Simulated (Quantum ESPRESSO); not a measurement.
# LaGaO3 (Pm-3m): the O K absorption edge

What does one-electron theory with a core hole give for the O K edge of LaGaO3 (Pm-3m)?

Main program and level: Quantum ESPRESSO 7.5; X-ray absorption near-edge structure, plane-wave PAW LDA, one-electron final states by a Lanczos continued fraction, without spin-orbit coupling.

## (1) The starting structure

The structure is cubic, space group Pm-3m (No. 221). The conventional cell has a = 3.913 Å, b = 3.913 Å, c = 3.913 Å, α = 90.00°, β = 90.00°, γ = 90.00°. Nearest to La lie 12 O at 2.77 Å. Nearest to Ga lie 6 O at 1.96 Å. O has 2 Ga at 1.96 Å and 4 La at 2.77 Å nearest. Farther neighbours and most contacts between anions are not listed.

## (2) The field without a hole

The ground state comes first: it tells whether the system has a gap, which decides how the excited electron is treated.

File scf.in:

```
&control
   calculation='scf', prefix='x', pseudo_dir='../pp', outdir='tmp', tprnfor=.true.
/
&system
   ibrav=0, nat=5, ntyp=4, nbnd=26
   ecutwfc=75, ecutrho=560
   occupations='smearing', smearing='mv', degauss=0.015
/
&electrons
   conv_thr=5.0e-08, electron_maxstep=120
   mixing_beta=0.5
/
ATOMIC_SPECIES
La 1.0 La.lda-spfn-kjpaw.UPF
Ga 1.0 Ga.lda-dnl-kjpaw.UPF
O3 1.0 O.lda-n-kjpaw.UPF
O 1.0 O.lda-n-kjpaw.UPF
CELL_PARAMETERS angstrom
  3.91345600 0.00000000 0.00000000
  0.00000000 3.91345600 0.00000000
  0.00000000 0.00000000 3.91345600
ATOMIC_POSITIONS crystal
La   0.50000000 0.50000000 0.50000000
Ga   0.00000000 0.00000000 0.00000000
O3   0.50000000 0.00000000 0.00000000
O    0.00000000 0.00000000 0.50000000
O    0.00000000 0.50000000 0.00000000
K_POINTS automatic
7 7 7 0 0 0
```

File La.lda-spfn-kjpaw.ld1.in:

```
&input
   title='La', zed=57., rel=1, iswitch=3, dft='PZ',
   config='[Xe] 4f0.0 5d1.0 6s1.5 6p0.5'
/
&inputp
   file_pseudopw='La.lda-spfn-kjpaw.UPF', author='',
   lpaw=.true.,
   pseudotype=3,
   lloc=-1,
   rcloc=2.0,
   which_augfun='PSQ',
   rmatch_augfun_nc=.true.,
   nlcc=.true.,
   new_core_ps=.true.,
   rcore=1.1,
   tm=.true.,
   lgipaw_reconstruction=.true., use_paw_as_gipaw=.true.
/
8
5S  1  0  2.00  0.00  1.60  1.70  0.0
6S  2  0  1.50  0.00  1.60  1.70  0.0
5P  2  1  6.00  0.00  1.60  2.00  0.0
6P  3  1  0.50  0.00  1.60  2.00  0.0
5D  3  2  1.00  0.00  1.60  2.00  0.0
5D  3  2 -2.00  2.00  1.60  2.00  0.0
4F  4  3  0.00  0.00  1.00  1.50  0.0
4F  4  3 -2.00  0.20  1.00  1.50  0.0
```

File Ga.lda-dnl-kjpaw.ld1.in:

```
&input
   title='Ga', zed=31., rel=1, iswitch=3, dft='PZ',
   config='[Ar] 4s2 4p1 3d10'
/
&inputp
   file_pseudopw='Ga.lda-dnl-kjpaw.UPF', author='',
   lpaw=.true.,
   pseudotype=3,
   lloc=-1,
   rcloc=1.9,
   which_augfun='PSQ',
   rmatch_augfun_nc=.true.,
   nlcc=.true.,
   new_core_ps=.true.,
   rcore=1.1,
   tm=.true.,
   lgipaw_reconstruction=.true., use_paw_as_gipaw=.true.
/
6
4S  1  0  2.00  0.00  1.30  2.20  0.0
4S  1  0  0.00  6.10  1.30  2.20  0.0
4P  2  1  1.00  0.00  1.30  2.20  0.0
4P  2  1  0.00  6.30  1.30  2.20  0.0
3D  3  2 10.00  0.00  1.30  1.70  0.0
3D  3  2  0.00 -1.30  1.30  1.70  0.0
```

File O.lda-n-kjpaw.ld1.in:

```
&input
   title='O', zed=8., rel=1, iswitch=3, dft='PZ',
   config='[He] 2s2 2p4'
/
&inputp
   file_pseudopw='O.lda-n-kjpaw.UPF', author='',
   lpaw=.true.,
   pseudotype=3,
   lloc=-1,
   rcloc=1.1,
   which_augfun='PSQ',
   rmatch_augfun_nc=.true.,
   nlcc=.true.,
   new_core_ps=.true.,
   rcore=0.7,
   tm=.true.,
   lgipaw_reconstruction=.true., use_paw_as_gipaw=.true.
/
4
2S  1  0  2.00  0.00  1.00  1.30  0.0
2S  1  0  0.00  1.00  1.00  1.30  0.0
2P  2  1  4.00  0.00  0.90  1.35  0.0
2P  2  1  0.00  0.05  0.90  1.35  0.0
```

Started as:

```sh
> OMP_NUM_THREADS=1 mpirun --oversubscribe --bind-to none -np 4 pw.x -nk 4 -in scf.in > scf.out
```

What it wrote:

```text
     [... banner and references ...]
using ibrav=0 with symmetry is DISCOURAGED, use correct ibrav instead

     G-vector sticks info
     --------------------

     Using Slab Decomposition

     bravais-lattice index     =            0
     lattice parameter (alat)  =       7.3954  a.u.
     unit-cell volume          =     404.4622 (a.u.)^3
     number of atoms/cell      =            5
     number of atomic types    =            4
     number of electrons       =        42.00
     number of Kohn-Sham states=           26
     kinetic-energy cutoff     =      75.0000  Ry
     charge density cutoff     =     560.0000  Ry
     scf convergence threshold =      5.0E-08
     mixing beta               =       0.5000
     number of iterations used =            8  plain     mixing
     Exchange-correlation= SLA  PZ   NOGX NOGC
                           (   1   1   0   0   0   0   0)

     celldm(1)=   7.395360  celldm(2)=   0.000000  celldm(3)=   0.000000
     celldm(4)=   0.000000  celldm(5)=   0.000000  celldm(6)=   0.000000

     crystal axes: (cart. coord. in units of alat)
               a(1) = (   1.000000   0.000000   0.000000 )
               a(2) = (   0.000000   1.000000   0.000000 )
               a(3) = (   0.000000   0.000000   1.000000 )

     reciprocal axes: (cart. coord. in units 2 pi/alat)
               b(1) = (  1.000000  0.000000  0.000000 )
               b(2) = (  0.000000  1.000000  0.000000 )
               b(3) = (  0.000000  0.000000  1.000000 )

     PseudoPot. #1 for La:     Pseudo is Projector augmented-wave + core cor, Zval = 11.0

     PseudoPot. #2 for Ga:     Pseudo is Projector augmented-wave + core cor, Zval = 13.0

     ../pp/O.lda-n-kjpaw.UPF
     Pseudo is Projector augmented-wave + core cor, Zval =  6.0
     Shape of augmentation charge: PSQ
     Using radial grid of 1095 points,  4 beta functions with:
                l(1) =   0
                l(2) =   0
                l(3) =   1
                l(4) =   1
     Q(r) pseudized with 0 coefficients

     ../pp/O.lda-n-kjpaw.UPF
     Pseudo is Projector augmented-wave + core cor, Zval =  6.0
     Shape of augmentation charge: PSQ
     Using radial grid of 1095 points,  4 beta functions with:
                l(1) =   0
                l(2) =   0
                l(3) =   1
                l(4) =   1
     Q(r) pseudized with 0 coefficients

     atomic species   valence    mass     pseudopotential
     La               11.00     1.00000     La( 1.00)
     Ga               13.00     1.00000     Ga( 1.00)
     O3                6.00     1.00000     O ( 1.00)
     O                 6.00     1.00000     O ( 1.00)

     16 Sym. Ops., with inversion, found

   Cartesian axes

     site n.     atom                  positions (alat units)
         1        La     tau(   1) = (   0.5000000   0.5000000   0.5000000  )
         2        Ga     tau(   2) = (   0.0000000   0.0000000   0.0000000  )
         3        O3     tau(   3) = (   0.5000000   0.0000000   0.0000000  )
         4        O      tau(   4) = (   0.0000000   0.0000000   0.5000000  )
         5        O      tau(   5) = (   0.0000000   0.5000000   0.0000000  )

     number of k points=    40  Marzari-Vanderbilt smearing, width (Ry)=  0.0150
                       cart. coord. in units 2pi/alat
        k(    1) = (   0.0000000   0.0000000   0.0000000), wk =   0.0058309
        k(    2) = (   0.0000000   0.0000000   0.1428571), wk =   0.0233236
        k(    3) = (   0.0000000   0.0000000   0.2857143), wk =   0.0233236
        k(    4) = (   0.0000000   0.0000000   0.4285714), wk =   0.0233236
        k(    5) = (   0.0000000   0.1428571   0.1428571), wk =   0.0233236
[...]
k(   38) = (   0.4285714   0.4285714   0.1428571), wk =   0.0932945
        k(   39) = (   0.4285714   0.2857143   0.2857143), wk =   0.0466472
        k(   40) = (   0.4285714   0.4285714   0.2857143), wk =   0.0932945

[...]
total energy              =    -840.39990947 Ry
     estimated scf accuracy    <       0.40909575 Ry

     iteration #  3     ecut=    75.00 Ry     beta= 0.50
     Davidson diagonalization with overlap
     ethr =  9.74E-04,  avg # of iterations =  2.0

     total energy              =    -840.41308099 Ry
     estimated scf accuracy    <       0.05970048 Ry

     iteration #  4     ecut=    75.00 Ry     beta= 0.50
     Davidson diagonalization with overlap
     ethr =  1.42E-04,  avg # of iterations =  5.2

     total energy              =    -840.46808047 Ry
     estimated scf accuracy    <       0.08937427 Ry

     iteration #  5     ecut=    75.00 Ry     beta= 0.50
     Davidson diagonalization with overlap
     ethr =  1.42E-04,  avg # of iterations =  1.6

     total energy              =    -840.45816301 Ry
     estimated scf accuracy    <       0.03201717 Ry

[...]
c_bands:  1 eigenvalues not converged
[...]
c_bands:  1 eigenvalues not converged
[...]
total energy              =    -840.47293976 Ry
[...]
iteration # 27     ecut=    75.00 Ry     beta= 0.50
     Davidson diagonalization with overlap
     ethr =  1.33E-10,  avg # of iterations =  5.6

     total energy              =    -840.47293966 Ry
     estimated scf accuracy    <       0.00000034 Ry

     iteration # 28     ecut=    75.00 Ry     beta= 0.50
     Davidson diagonalization with overlap
     ethr =  1.33E-10,  avg # of iterations =  5.3

     total energy              =    -840.47293967 Ry
     estimated scf accuracy    <       0.00000005 Ry

     iteration # 29     ecut=    75.00 Ry     beta= 0.50
     Davidson diagonalization with overlap
     ethr =  1.21E-10,  avg # of iterations =  6.0

     End of self-consistent calculation

          k = 0.0000 0.0000 0.0000 (  4385 PWs)   bands (ev):

   -19.7780  -6.7313  -5.3110  -5.3110  -3.2620  -3.2620  -3.2620  -1.4543
    -1.4543  -1.4543  -0.4246  -0.4246   6.5145   6.5145   6.5145   9.6773
     9.6773   9.6773  10.7022  10.7022  10.7022  14.2341  14.2341  14.2841
    15.0772  15.2719

          k = 0.0000 0.0000 0.1429 (  4449 PWs)   bands (ev):

   -19.7670  -6.7660  -5.3822  -5.3030  -3.2448  -3.2448  -3.0968  -1.4540
    -1.4533  -1.4533  -0.6156  -0.4221   6.4963   6.4963   6.6021   9.4209
[...]
15.0579  15.2425

          k = 0.0000 0.0000 0.2857 (  4432 PWs)   bands (ev):

[...]
15.1901  15.1903

          k = 0.0000 0.0000 0.4286 (  4428 PWs)   bands (ev):

[...]
15.1636  15.1636

          k = 0.0000 0.1429 0.1429 (  4435 PWs)   bands (ev):

[...]
15.1807  15.4124

[...]
k = 0.4286 0.4286 0.1429 (  4435 PWs)   bands (ev):

[...]
15.1286  15.1861

          k = 0.4286 0.2857 0.2857 (  4437 PWs)   bands (ev):

[...]
15.0664  15.1805

          k = 0.4286 0.4286 0.2857 (  4463 PWs)   bands (ev):

   -19.6466  -5.8797  -5.5998  -5.3906  -3.5508  -3.3163  -3.1538  -1.7639
    -1.5385  -1.4815  -1.4530  -1.4474   3.3896   8.2008   8.7997   8.8148
     9.5055  10.2200  10.4501  10.7364  10.8787  14.9237  14.9264  15.0244
    15.0875  15.2256

     the Fermi energy is    12.5754 ev

!    total energy              =    -840.47293968 Ry
     total all-electron energy =    -21306.077039 Ry
     estimated scf accuracy    <          1.9E-10 Ry
     smearing contrib. (-TS)   =       0.00000000 Ry
     internal energy E=F+TS    =    -840.47293968 Ry

     The total energy is F=E-TS. E is the sum of the following terms:
     one-electron contribution =    -111.56831671 Ry
     hartree contribution      =      94.94785021 Ry
     xc contribution           =    -137.17306088 Ry
     ewald contribution        =    -237.98673365 Ry
     one-center paw contrib.   =    -448.69267865 Ry

     convergence has been achieved in  29 iterations

     Forces acting on atoms (cartesian axes, Ry/au):

     atom    1 type  1   force =     0.00000000    0.00000000    0.00000000
     atom    2 type  2   force =     0.00000000    0.00000000    0.00000000
     atom    3 type  3   force =     0.00000000    0.00000000    0.00000000
     atom    4 type  4   force =     0.00000000    0.00000000    0.00000000
     atom    5 type  4   force =     0.00000000    0.00000000    0.00000000

     Total force =     0.000000     Total SCF correction =     0.000000

     XML data file, charge density, pseudopotentials, collected wavefunctions

=------------------------------------------------------------------------------=
   JOB DONE.
=------------------------------------------------------------------------------=
```

Wall time 99 s (4 MPI ranks of Arm Neoverse V1, shared host); peak memory 0.34 GiB.

Absorbing atoms carry a label of their own (element plus a letter or digit), as the spectrum program needs them as separate species.

The mesh shows a gap of 3.34 eV, so the hole is first treated in a charged cell, without the excited electron.

## (3) Spectrum without a core hole, O atom 3

This cheap baseline ignores the attraction of the hole: it shows the absorber's empty states as they are in the ground state.

The absorber has 2 Ga at 1.96 Å (linear, site symmetry 4/mmm).

File xspectra.in:

```
&input_xspectra
   calculation='xanes_dipole', edge='K'
   prefix='x', outdir='tmp', xiabs=3, xe0=12.5637
   xonly_plot=.false., x_save_file='xanes.sav'
   xniter=3000, xcheck_conv=20, xerror=0.005
   xcoordcrys=.false., xepsilon(1)=1, xepsilon(2)=0, xepsilon(3)=0
/
&plot
   xnepoint=413, xemin=-10, xemax=45, terminator=.true., cut_occ_states=.true.
   xgamma=0.4
/
&pseudos
   filecore='../O.wfc'
/
&cut_occ
   cut_desmooth=0.1, cut_stepl=0.05, cut_stepu=0.05, cut_ierror=1e-5
/
6 6 6 0 0 0
```

Started as:

```sh
> OMP_NUM_THREADS=1 mpirun --oversubscribe --bind-to none -np 4 xspectra.x -nk 4 -in xspectra.in > xspectra.out
```

What it wrote:

```text
     [... banner and references ...]
Reading input_file

     calculation: xanes_dipole

     xepsilon  [cartesian coordinates]:   1.000000   0.000000   0.000000

     xonly_plot: FALSE
        => complete calculation: Lanczos + spectrum plot

     filecore (core-wavefunction file): ../O.wfc

     main plot parameters:
        cut_occ_states: TRUE
        gamma_mode:  constant
        -> using xgamma [eV]:  0.40
        xemin [eV]: -10.00
        xemax [eV]:  45.00
        xnepoint:  413
        xe0 [eV]:  12.563700 (energy zero read in input file)

[...]
Results of STEP 1 successfully written in x_save_file
     x_save_file name:
     ->  xanes.sav
     x_save_file version:  2

     ... End STEP 1 ...

     ... Begin STEP 2 ...

     The spectrum is calculated using the following parameters:
        xe0 [eV]:   12.5637
        the occupied states are elimintate from the spectrum
        xemin [eV]: -10.00
        xemax [eV]:  45.00
        xnepoint:  413
        constant broadening parameter [eV]:    0.400
        Core level energy [eV]:  -543.1
         (from electron binding energy of neutral atoms in X-ray data booklet)

     Cross-section successfully written in xanes.dat

     ... End STEP 2 ...

                                END JOB XSpectra
```

Elapsed: 1.8 min, on 4 MPI ranks; peak memory 0.29 GiB.

The O K spectrum, O atom 3, no core hole (energy from the lowest empty level; intensity scaled to a mean of 1 over the first 20 eV; the points at xe0, where the cut of filled states can leave a spike, are interpolated):

| E (eV) | intensity |
| --- | --- |
| -2.0 | 0.05 |
| -1.0 | 0.07 |
| 0.0 | 0.17 |
| 1.0 | 0.61 |
| 2.0 | 0.73 |
| 3.0 | 1.56 |
| 4.0 | 2.14 |
| 5.0 | 1.19 |
| 6.0 | 0.63 |
| 7.0 | 0.74 |
| 8.0 | 1.09 |
| 9.0 | 1.65 |
| 10.0 | 1.68 |
| 11.0 | 1.60 |
| 12.0 | 1.66 |
| 13.0 | 1.19 |
| 14.0 | 0.65 |
| 15.0 | 0.44 |
| 16.0 | 0.35 |
| 17.0 | 0.52 |
| 18.0 | 0.65 |
| 19.0 | 0.81 |
| 20.0 | 0.60 |
| 21.0 | 0.40 |
| 22.0 | 0.44 |
| 23.0 | 0.34 |
| 24.0 | 0.43 |
| 25.0 | 0.59 |
| 26.0 | 0.39 |
| 27.0 | 0.42 |
| 28.0 | 0.52 |
| 29.0 | 0.80 |
| 30.0 | 0.76 |
| 31.0 | 0.87 |
| 32.0 | 1.10 |

Main maxima below 24 eV (height): 4.1 eV (2.19), 9.6 eV (1.77), 11.0 eV (1.60), 12.0 eV (1.67), 19.3 eV (0.84) and 21.7 eV (0.47). A K edge sees empty p states on the absorber.

## (4) Another broadening

The final state's lifetime shortens with energy, so measured features broaden above the edge; the saved Lanczos coefficients are redrawn with a width that grows.

File xspectra_plot.in:

```
&input_xspectra
   calculation='xanes_dipole', edge='K'
   prefix='x', outdir='tmp', xiabs=3, xe0=12.5637
   xonly_plot=.true., x_save_file='xanes.sav'
   xniter=3000, xcheck_conv=20, xerror=0.005
   xcoordcrys=.false., xepsilon(1)=1, xepsilon(2)=0, xepsilon(3)=0
/
&plot
   xnepoint=413, xemin=-10, xemax=45, terminator=.true., cut_occ_states=.true.
   gamma_mode='variable', gamma_energy(1)=4, gamma_energy(2)=25, gamma_value(1)=0.3, gamma_value(2)=2.5
/
&pseudos
   filecore='../O.wfc'
/
&cut_occ
   cut_desmooth=0.1, cut_stepl=0.05, cut_stepu=0.05, cut_ierror=1e-5
/
6 6 6 0 0 0
```

Started as:

```sh
> OMP_NUM_THREADS=1 xspectra.x -in xspectra_plot.in > xspectra_plot.out
```

What it wrote:

```text
     [... banner and references ...]
Reading input_file
     -------------------------------------------------------------------------

     calculation: xanes_dipole

     xonly_plot: TRUE
        => only the spectrum plot

     main plot parameters:
        cut_occ_states: TRUE
        gamma_mode:  variable
        -> first, constant up to point ( 4.00, 0.30) [eV]
        -> then, linear up to point (25.00, 2.50) [eV]
        -> finally, constant up to xemax
        xemin [eV]: -10.00
        xemax [eV]:  45.00
        xnepoint:  413
[...]
xemin [eV]: -10.00
        xemax [eV]:  45.00
        xnepoint:  413
        energy-dependent broadening parameter:
         -> first, constant up to point ( 4.00, 0.30) [eV]
         -> then, linear up to point (25.00, 2.50) [eV]
         -> finally, constant up to xemax
        Core level energy [eV]:  -543.1
         (from electron binding energy of neutral atoms in X-ray data booklet)

     Cross-section successfully written in xanes.dat

     -------------------------------------------------------------------------
                                END JOB XSpectra
     -------------------------------------------------------------------------
[key lines of the parts left out:]
Fermi level [eV]:  10.8932
```

Elapsed: 4.9 s, on 1 MPI rank; peak memory 0.05 GiB.

With a Lorentzian half width 0.3 eV up to 4 eV, rising linearly to 2.5 eV at 25 eV (counted from xe0, 1.7 eV below the zero used here), the maxima are 1.0 eV (0.69), 4.1 eV (2.10) and 9.6 eV (1.48).

## (5) Reference energy of the supercell

The photon energy needs a difference of total energies, so the cell and mesh of the coming hole run are first run without a hole.

File scf.in:

```
&control
   calculation='scf', prefix='x', pseudo_dir='../pp', outdir='tmp', tprnfor=.true.
/
&system
   ibrav=0, nat=10, ntyp=3, nbnd=46
   ecutwfc=75, ecutrho=560
   occupations='fixed'
/
&electrons
   conv_thr=1.0e-07, electron_maxstep=120
   mixing_beta=0.5
/
ATOMIC_SPECIES
La 1.0 La.lda-spfn-kjpaw.UPF
Ga 1.0 Ga.lda-dnl-kjpaw.UPF
O 1.0 O.lda-n-kjpaw.UPF
CELL_PARAMETERS angstrom
  3.91345600 0.00000000 3.91345600
  0.00000000 3.91345600 3.91345600
  -3.91345600 0.00000000 3.91345600
ATOMIC_POSITIONS crystal
La   0.25000000 0.50000000 0.75000000
La   0.75000000 0.50000000 0.25000000
Ga   0.00000000 0.00000000 0.00000000
Ga   0.50000000 0.00000000 0.50000000
O    0.25000000 0.00000000 0.75000000
O    0.75000000 0.00000000 0.25000000
O    0.25000000 0.00000000 0.25000000
O    0.75000000 0.00000000 0.75000000
O    0.75000000 0.50000000 0.75000000
O    0.25000000 0.50000000 0.25000000
K_POINTS automatic
5 5 5 0 0 0
```

Started as:

```sh
> OMP_NUM_THREADS=1 mpirun --oversubscribe --bind-to none -np 4 pw.x -nk 4 -in scf.in > scf.out
```

What it wrote:

```text
     [... banner and references ...]
[banner, memory and clock lines left out]
Found identity + ( -0.5000  0.0000  0.5000) symmetry
     This is a supercell, fractional translations are disabled
     using ibrav=0 with symmetry is DISCOURAGED, use correct ibrav instead

     G-vector sticks info

     bravais-lattice index     =            0
     lattice parameter (alat)  =      10.4586  a.u.
     unit-cell volume          =     808.9245 (a.u.)^3
     number of atoms/cell      =           10
[...]
atom    2 type  1   force =    -0.00000000    0.00000000   -0.00000000
     atom    3 type  2   force =     0.00000000    0.00000000    0.00000000
[...]
atom    9 type  3   force =     0.00000000    0.00000008    0.00000000
     atom   10 type  3   force =     0.00000000   -0.00000008    0.00000000

     Total force =     0.000000     Total SCF correction =     0.000007
     SCF correction compared to forces is large: reduce conv_thr to get better values

     XML data file, charge density, pseudopotentials, collected wavefunctions
[key lines of the parts left out:]
!    total energy              =   -1680.94587443 Ry
convergence has been achieved in  37 iterations
```

The job ended after 3.3 min (4 MPI ranks; peak memory 0.6 GiB).

Reference energy: -579767.892 eV with the cores included.

(Continued in part 2 of 4.)

[Banner, clock and machine lines of the logs are left out without a mark of their own.]

[Logs are printed without paths, hosts, clocks, repeated set-up lines and the standing remarks that a program may print on its own settings, such as how far it seeks lower states.]

[Hosts, paths, dates, database ids (printed as entryN), source tags and the programs' standing remarks are cut or masked in the printed files.]

[Lists of maxima count a maximum above −3 eV only where it reaches 4 % of the highest in the window and stands out from its surroundings by 2 % of it (1.5 % where it reaches 55 %); shoulders and weaker maxima are passed over, and of the rest the first, up to two pre-edge ones and the few strongest are named.]
